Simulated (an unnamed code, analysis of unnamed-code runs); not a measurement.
## SrAl2S4 (Cccm): the host for defect calculations

Aim: the runs on the perfect crystal SrAl2S4 (Cccm) that a defect calculation needs first.

Method: plane-wave PAW DFT, PBEsol; single point of the host's primitive cell on a dense mesh, in the first sound run; inputs show where later runs differ, in the unnamed code.

### 1. The structure

It takes space group Cccm (No. 66, orthorhombic). Conventional cell: a = 5.917 Å, b = 10.367 Å, c = 10.415 Å, α = 90.00°, β = 90.00°, γ = 90.00°. Nearest to Sr lie 8 S at 3.07 to 3.11 Å. Al has 4 S at 2.25 to 2.29 Å nearest. S has 2 Al at 2.25 to 2.29 Å and 2 Sr at 3.07 Å nearest. Nearest to S lie 2 Al at 2.27 Å and 2 Sr at 3.11 Å. Farther neighbours and most contacts between anions are not listed.

### 2. Primitive cell on a dense mesh

A dense mesh gives the host's converged energy, against which the supercell's sampling is tested.

dense/input.yaml

```yaml
crystal:
  lattice:
    - [2.9585428158, -5.1834085452, 0.0]
    - [2.9585428158, 5.1834085452, 0.0]
    - [0.0, 0.0, 10.4147745214]
  atoms:
    - { symbol: Sr, position: [0.5, 0.5, 0.25] }
    - { symbol: Sr, position: [0.5, 0.5, 0.75] }
    - { symbol: Al, position: [0.7627812155, 0.2396273629, 0.0] }
    - { symbol: Al, position: [0.2372187845, 0.7603726371, 0.0] }
    - { symbol: Al, position: [0.7603726371, 0.2372187845, 0.5] }
    - { symbol: Al, position: [0.2396273629, 0.7627812155, 0.5] }
    - { symbol: S, position: [0.3527276936, 0.1821343324, 0.0] }
    - { symbol: S, position: [0.6472723064, 0.8178656676, 0.0] }
    - { symbol: S, position: [0.8178656676, 0.6472723064, 0.5] }
    - { symbol: S, position: [0.1821343324, 0.3527276936, 0.5] }
    - { symbol: S, position: [0.5, 0.0, 0.3348619159] }
    - { symbol: S, position: [0.0, 0.5, 0.1651380841] }
    - { symbol: S, position: [0.5, 0.0, 0.6651380841] }
    - { symbol: S, position: [0.0, 0.5, 0.8348619159] }
basis:
  ecutwfc: 420
  xc_grid: 2
hamiltonian:
  xc: pbesol
kpoints:
  mp_grid: { grid: [6, 6, 3] }
scf:
  occupations: { method: fermi_dirac, width: 0.01 }
  max_iter: 80
```

Launch:

```
$ dft run input.yaml --threads 4 --pin off --max-ram 7536MiB --backend cpu --events-out ev --progress --plain --runs-dir out
```

Numbers of over 12 decimals in the logs are rounded to 6 here.

Log:

```text
Engine: dft, x86_64-unknown-linux-gnu
Pseudopotentials: kind: paw
Pseudopotential: Sr, paw, valence charge 10, recommended cutoff 420 eV (normal), Sr.paw
Pseudopotential: Al, paw, valence charge 3, recommended cutoff 420 eV (normal), Al.paw
Pseudopotential: S, paw, valence charge 6, recommended cutoff 420 eV (normal), S.paw
Functional definition: PBEsol
  exchange = pbesol_x
  correlation = pbesol_c
Crystal: 14 atoms, lattice volume = 319.428 Å³
Basis set: ecut = 420 eV, 6223 PW (Γ), exchange–correlation on 80×80×144 points (8 copies of the dense FFT grid, shifted against one another)
Bands: 54, of which v1, the nominal top of the filled ones, is band 40 counted from 1 (39 counted from 0)
Symmetry: 8 space group operations
Space group: Cccm (ITA 66), of the structure as read, at distance tolerance 6.8e-5 Å
k-points: 26 of 108
Non-local potential: Sr, projectors of the file, l = 0: 3, l = 1: 2, l = 2: 2
Non-local potential: Al, projectors of the file, l = 0: 2, l = 1: 2, l = 2: 1
Non-local potential: S, projectors of the file, l = 0: 2, l = 1: 2, l = 2: 2
PAW form: soft (Blöchl's): semilocal exchange-correlation on the pseudo side does not see the compensation charge
PAW frozen core: Sr, regenerated for the run's functional, and the local potential with it (the file was generated under x = pbe(κ = 0.804, μ = 0.219515), c = pbe(β = 0.066725))
PAW frozen core: Al, regenerated for the run's functional, and the local potential with it (the file was generated under x = pbe(κ = 0.804, μ = 0.219515), c = pbe(β = 0.066725))
PAW frozen core: S, regenerated for the run's functional, and the local potential with it (the file was generated under x = pbe(κ = 0.804, μ = 0.219515), c = pbe(β = 0.066725))
PAW one-centre angular grid: Sr, 110 points (default); XC on 64 Gauss nodes
PAW one-centre angular grid: Al, 110 points (default); XC on 64 Gauss nodes
PAW one-centre angular grid: S, 110 points (default); XC on 64 Gauss nodes
Initial density: superposition of atomic densities (neutral atoms: chi_scale 0, normalization atom), corrected by the library's trained network
Initial wavefunctions: pseudopotential atomic-orbital guess
Functional: x = pbesol(κ = 0.804, μ = 0.123457), c = pbesol(β = 0.046)
SCF iter   1: F=—  HF=-16182.461737 eV  |F-HF|=—  |Δ(HF+E_count)|=         —  Δρ=3.76e-3  dr2=7.16e-2  ethr=1.77e-3  ⟨swp⟩=10.2  Hψ=8398  notcnv=0  defer=11
preconditioner: auto → Resta (q_TF=auto, 2.166 Å⁻¹)  ε∞=3.5  [insulator: Δε(μ)=3.735 eV  Ē_g=11.366 eV  σ=0.010 eV  W_gap=1.00  n_scr=42 (ndim 8)  ℏωp=18.1 eV  f_vac=0.036  D(μ)=0.00/eV (n_scr^D=0)  ε∞_Penn≈3.5]
SCF iter   2: F=—  HF=-16182.443698 eV  |F-HF|=—  |Δ(HF+E_count)|=   1.80e-2  Δρ=1.49e-3  dr2=1.06e-2  ethr=8.95e-5  ⟨swp⟩=2.9  Hψ=2490  notcnv=0  defer=196
SCF iter   3: F=—  HF=-16182.442494 eV  |F-HF|=—  |Δ(HF+E_count)|=   1.20e-3  Δρ=4.03e-4  dr2=4.67e-4  ethr=1.33e-5  ⟨swp⟩=3.2  Hψ=2200  notcnv=0  defer=66
automatic band count: iteration 3 solves 49 bands in place of 54: the levels show a gap, and the empty bands left out lie too high to hold charge; the band table lists the bands solved (type scf.n_extra_bands for more)
SCF iter   4: F=—  HF=-16182.442638 eV  |F-HF|=—  |Δ(HF+E_count)|=   1.44e-4  Δρ=7.18e-5  dr2=1.89e-5  ethr=5.84e-7  ⟨swp⟩=2.4  Hψ=2088  notcnv=0  defer=66
SCF iter   5: F=—  HF=-16182.442875 eV  |F-HF|=—  |Δ(HF+E_count)|=   2.37e-4  Δρ=1.54e-5  dr2=1.07e-6  ethr=2.36e-8  ⟨swp⟩=2.0  Hψ=2209  notcnv=0  defer=66
SCF iter   6: F=-16182.442878 eV  HF=-16182.442877 eV  |F-HF|=4.25e-7  |Δ(HF+E_count)|=   2.19e-6  Δρ=4.36e-6  dr2=1.33e-7  ethr=3.99e-10  ⟨swp⟩=3.0  Hψ=3356  notcnv=0
SCF 1 converged in 6 iterations: F = -16182.442878 eV  dr2 = 1.33e-7
  greatest PAW one-centre occupation: 0.986 electrons in one spin orbital (limit 2), on the Sr atom at site 1 (counted from 0), in its partial waves of l = 0
SCF converged after 6 iterations
Free energy (F): -16182.442878 eV
Harris-Foulkes:  -16182.442877 eV  (|F-HF|=4.25e-7)
Internal energy: -16182.442878 eV  (E = F + TS)
E sigma→0 (E₀):  -16182.442878 eV
Fermi energy:    6.350985 eV
--- Per-component energies (eV) ---
  E_band       = -245.938948
  E_kinetic    = 1445.857666
  E_local      = -2569.031061  (includes V_loc(G=0)·N_el)
  E_nonlocal   = 675.666796
  E_hartree    = 742.719539
  E_xc         = -1275.422622
  E_vxc        = -1145.816966  (∫ρ·V_xc dr)
  E_paw        = -11781.869128  (= ΣΔE_a)
  E_vpaw       = -138.060221  (= ΣTr[D̂ρ^β])
  E_aug_tail   = 0.000000  (compensation charges beyond the density's cutoff)
  E_ewald      = -3421.204912
  E_core_change = 0.840845  (= ΣΔE_core)
  E_smearing   = -0.000000  (= −TS)
  E_closure    = -0.000000  (closes the sum)
  Σ components = -16182.442878   (vs F -16182.442878, Δ=0.00e0)
```

Run time: 3.3 s. Hardware: 4 threads of Intel Xeon 6975P-C (Granite Rapids), shared host; peak memory 0.93 GiB.

Reading the cycles: dr2 is the Hartree energy of the density residual (eV), the measure of convergence; HF is the Harris–Foulkes estimate of the energy, which meets the free energy F at convergence.

### 3. Self-consistent run

This step: plane-wave PAW DFT, PBEsol; single point of the defect-free supercell, a test of its k-points (unnamed code).

System of this step: SrAl2S4 (Cccm). The cell holds 126 atoms: 18 Sr, 36 Al and 72 S. Its edges and angles: a = 17.905 Å, b = 17.905 Å, c = 10.415 Å, α = 90.0°, β = 90.0°, γ = 120.6°.

pristine.sampling/input.yaml

```yaml
crystal:
  lattice:
    - [8.8756284473, -15.5502256356, 0.0]
    - [8.8756284473, 15.5502256356, 0.0]
    - [0.0, 0.0, 10.4147745214]
  atoms:
    - { symbol: Sr, position: [0.1666666667, 0.1666666667, 0.25] }
    - { symbol: Sr, position: [0.1666666667, 0.1666666667, 0.75] }
    - { symbol: Al, position: [0.2542604052, 0.0798757876, 0.0] }
    - { symbol: Al, position: [0.0790729282, 0.2534575457, 0.0] }
    - { symbol: Al, position: [0.2534575457, 0.0790729282, 0.5] }
    - { symbol: Al, position: [0.0798757876, 0.2542604052, 0.5] }
    - { symbol: S, position: [0.1175758979, 0.0607114441, 0.0] }
    - { symbol: S, position: [0.2157574355, 0.2726218892, 0.0] }
    - { symbol: S, position: [0.2726218892, 0.2157574355, 0.5] }
    - { symbol: S, position: [0.0607114441, 0.1175758979, 0.5] }
    - { symbol: S, position: [0.1666666667, 0.0, 0.3348619159] }
    - { symbol: S, position: [0.0, 0.1666666667, 0.1651380841] }
    - { symbol: S, position: [0.1666666667, 0.0, 0.6651380841] }
    - { symbol: S, position: [0.0, 0.1666666667, 0.8348619159] }
    - { symbol: Sr, position: [0.1666666667, 0.5, 0.25] }
    - { symbol: Sr, position: [0.1666666667, 0.5, 0.75] }
    - { symbol: Al, position: [0.2542604052, 0.413209121, 0.0] }
    - { symbol: Al, position: [0.0790729282, 0.586790879, 0.0] }
    - { symbol: Al, position: [0.2534575457, 0.4124062615, 0.5] }
    - { symbol: Al, position: [0.0798757876, 0.5875937385, 0.5] }
    - { symbol: S, position: [0.1175758979, 0.3940447775, 0.0] }
    - { symbol: S, position: [0.2157574355, 0.6059552225, 0.0] }
    - { symbol: S, position: [0.2726218892, 0.5490907688, 0.5] }
    - { symbol: S, position: [0.0607114441, 0.4509092312, 0.5] }
    - { symbol: S, position: [0.1666666667, 0.3333333333, 0.3348619159] }
    - { symbol: S, position: [0.0, 0.5, 0.1651380841] }
    - { symbol: S, position: [0.1666666667, 0.3333333333, 0.6651380841] }
    - { symbol: S, position: [0.0, 0.5, 0.8348619159] }
    - { symbol: Sr, position: [0.1666666667, 0.8333333333, 0.25] }
    - { symbol: Sr, position: [0.1666666667, 0.8333333333, 0.75] }
[... 90 atom lines left out ...]
    - { symbol: S, position: [0.9392885559, 0.8824241021, 0.5] }
    - { symbol: S, position: [0.7273781108, 0.7842425645, 0.5] }
    - { symbol: S, position: [0.8333333333, 0.6666666667, 0.3348619159] }
    - { symbol: S, position: [0.6666666667, 0.8333333333, 0.1651380841] }
    - { symbol: S, position: [0.8333333333, 0.6666666667, 0.6651380841] }
    - { symbol: S, position: [0.6666666667, 0.8333333333, 0.8348619159] }
basis:
  ecutwfc: 420
  xc_grid: 2
hamiltonian:
  xc: pbesol
kpoints:
  mp_grid: { grid: [1, 1, 1] }
scf:
  occupations: { method: fermi_dirac, width: 0.01 }
  max_iter: 80
```

Log:

```text
[...]
Crystal: 126 atoms, lattice volume = 2874.853 Å³
Basis set: ecut = 420 eV, 56257 PW (Γ), exchange–correlation on 240×240×144 points (8 copies of the dense FFT grid, shifted against one another)
Bands: 486, of which v1, the nominal top of the filled ones, is band 360 counted from 1 (359 counted from 0)
Symmetry: 72 space group operations
[...]
k-points: 1
[...]
SCF iter   1: F=—  HF=-145640.633753 eV  |F-HF|=—  |Δ(HF+E_count)|=         —  Δρ=3.43e-3  dr2=5.35e-1  ethr=1.77e-3  ⟨swp⟩=10.0  Hψ=2935  notcnv=0  defer=41
[...]
SCF iter   6: F=-145640.472801 eV  HF=-145640.472800 eV  |F-HF|=9.31e-7  |Δ(HF+E_count)|=   8.12e-6  Δρ=3.10e-6  dr2=4.01e-7  ethr=1.39e-10  ⟨swp⟩=3.0  Hψ=1141  notcnv=0
SCF 1 converged in 6 iterations: F = -145640.472801 eV  dr2 = 4.01e-7
[...]
SCF converged after 6 iterations
Free energy (F): -145640.472801 eV
[...]
Internal energy: -145640.472801 eV  (E = F + TS)
E sigma→0 (E₀):  -145640.472801 eV
Fermi energy:    6.341589 eV
[...]
```

Run time: 13 s. Hardware: 4 threads; peak memory 3.7 GiB; 46 s of CPU time.

This step gave:

```yaml
energy_over_dense_mesh: 0.01201 eV/atom
```

(Part 1 of 3 ends here.)

[Logs are printed without paths, hosts, clocks, repeated set-up lines and the standing remarks that a program may print on its own settings, such as how far it seeks lower states.]

[Hosts, paths, dates, database ids (printed as entryN), source tags and the programs' standing remarks are cut or masked in the printed files.]

[Runs of the host that timed out are not shown.]

[For some hosts the program warned that the k-mesh of the response run may be too coarse for force constants and the static dielectric constant; such warnings are not always shown.]
